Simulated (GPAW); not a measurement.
An input for GPAW 26.7.0 (GeS2 (P4_2/nmc)):

```python
import json
import numpy as np
from gpaw.mpi import world
from gpaw.response.g0w0 import G0W0

gw = G0W0('full.gpw',
    filename='gw',
    kpts=[0, 3],
    bands=(14, 18),
    ecut=78,
    nbands=216,
    integrate_gamma='WS',
    frequencies={'type': 'nonlinear', 'domega0': 0.1, 'omega2': 15.0},
    eta=0.1,
    nblocksmax=True)
gw.calculate()
res = {mode: {k: v for k, v in r.items() if k != 'sigma_eskwn'}
       for mode, r in gw.all_results.items()}

if world.rank == 0:
    with open('result.json', 'w') as f:
        json.dump(res, f, default=lambda x: x.tolist())
```

```sh
mpirun -n 4 gpaw python run.py
```

The stored states that it reads are on a 4×4×1 mesh. It takes space group P4_2/nmc (No. 137, tetragonal). The conventional cell has a = 3.487 Å, b = 3.487 Å, c = 11.380 Å, α = 90.00°, β = 90.00°, γ = 90.00°. Ge has 4 S at 2.24 Å nearest. Nearest to S lie 2 Ge at 2.24 Å. Farther neighbours and most contacts between anions are not listed.

How long will it take on 4 MPI ranks of Arm Neoverse V2, shared host, and how much memory?

It took 85 s; on shared hardware allow 43 s to 2.8 min. Peak host memory was 1.9 GiB.

The screening grows as filled bands × empty bands × pairs of k points, times the square of the screening basis for the matrix.

[Paths, hosts, dates, memory and timing lines, banners, echoed tables and standing remarks are left out of the program output.]

[Logs are printed without paths, hosts, clocks, repeated set-up lines and the standing remarks that a program may print on its own settings, such as how far it seeks lower states.]

[Runs of the session that timed out or met a known fault of the program may be left out.]

[Hosts, paths, dates, database ids (printed as entryN), source tags and the programs' standing remarks are cut or masked in the printed files.]
